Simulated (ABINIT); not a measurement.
Records of electronic-structure calculations.

### ZnSe (Stilleite): Raman and infrared activity

Symmetry: F-43m, No. 216, cubic system. Conventional cell: a = 5.567 Å, b = 5.567 Å, c = 5.567 Å, α = 90.00°, β = 90.00°, γ = 90.00°. Nearest to Zn lie 4 Se at 2.41 Å. Nearest to Se lie 4 Zn at 2.41 Å. Farther neighbours and most contacts between anions are not listed.

- method: DFT LDA, scalar-relativistic, plane waves, PseudoDojo norm-conserving pseudopotentials
- program: ABINIT 10.8.3
- settings of one run: cutoff 39 Ha, 6×6×6 k-mesh, nonlocal form Legendre, fixed occupations, q point (0, 0, 0), field response on, Raman on, tolvrs 1.00e-10
- notes: The program’s warnings: input ival=0 not equal disk file ival=18
. The base run prints -0.50 GPa, mostly the error of a finite basis; the relaxation, with a smoothed and higher cutoff, had brought the cell to rest. These are harmonic frequencies at zero temperature: anharmonic shifts and linewidths and thermal expansion are left out.
- space group after relaxation: F-43m
- volume per atom: 21.6 Å³
- highest optical zone-centre mode (no LO-TO term): 218.7 cm⁻¹
- highest mode moved by the LO-TO term: 253.5 cm⁻¹
- mean high-frequency dielectric constant: 7.51
- largest Born charge in size (third of the trace): 1.97 e
- mean static dielectric constant: 10.1
- imaginary optical modes at the zone centre (no q mesh in this session): none

The largest Raman activity of ZnSe (Stilleite) lies at 219 cm⁻¹ and the strongest infrared line at 219 cm⁻¹ (transverse modes). At the LDA level the optical modes of ZnSe (Stilleite) at the zone centre (no LO-TO term) lie at 219 cm⁻¹.

Wall times in the study that this comes from, which may hold more runs than are used here (ABINIT, LDA, ZnSe, 2 atoms), on shared hosts:

| run | k-mesh | cutoff | hardware | runs | wall time |
| --- | --- | --- | --- | --- | --- |
| single point | 6×6×6 | 39 Ha | 16 MPI ranks of Arm Neoverse N1 | 2 | 10 to 23 s each |
| relax cell and atoms | 8×8×8 | 48 Ha | 16 MPI ranks of Arm Neoverse N1 | 1 | 1.9 min |
| non-self-consistent bands | 8×8×8 | 39 Ha | 16 MPI ranks of Arm Neoverse N1 | 1 | 9.6 s |
| zone-centre linear response | 6×6×6 | 39 Ha | 16 MPI ranks of Arm Neoverse N1 | 1 | 26 min |
| zone-centre analysis | 6×6×6 | 39 Ha | 1 thread of Arm Neoverse N1 | 1 | 1.1 s |

Each time is that of one step. Some steps read the files of earlier runs, which need not all be listed here.

[Hosts, paths, dates, database ids (printed as entryN), source tags and the programs' standing remarks are cut or masked in the printed files.]
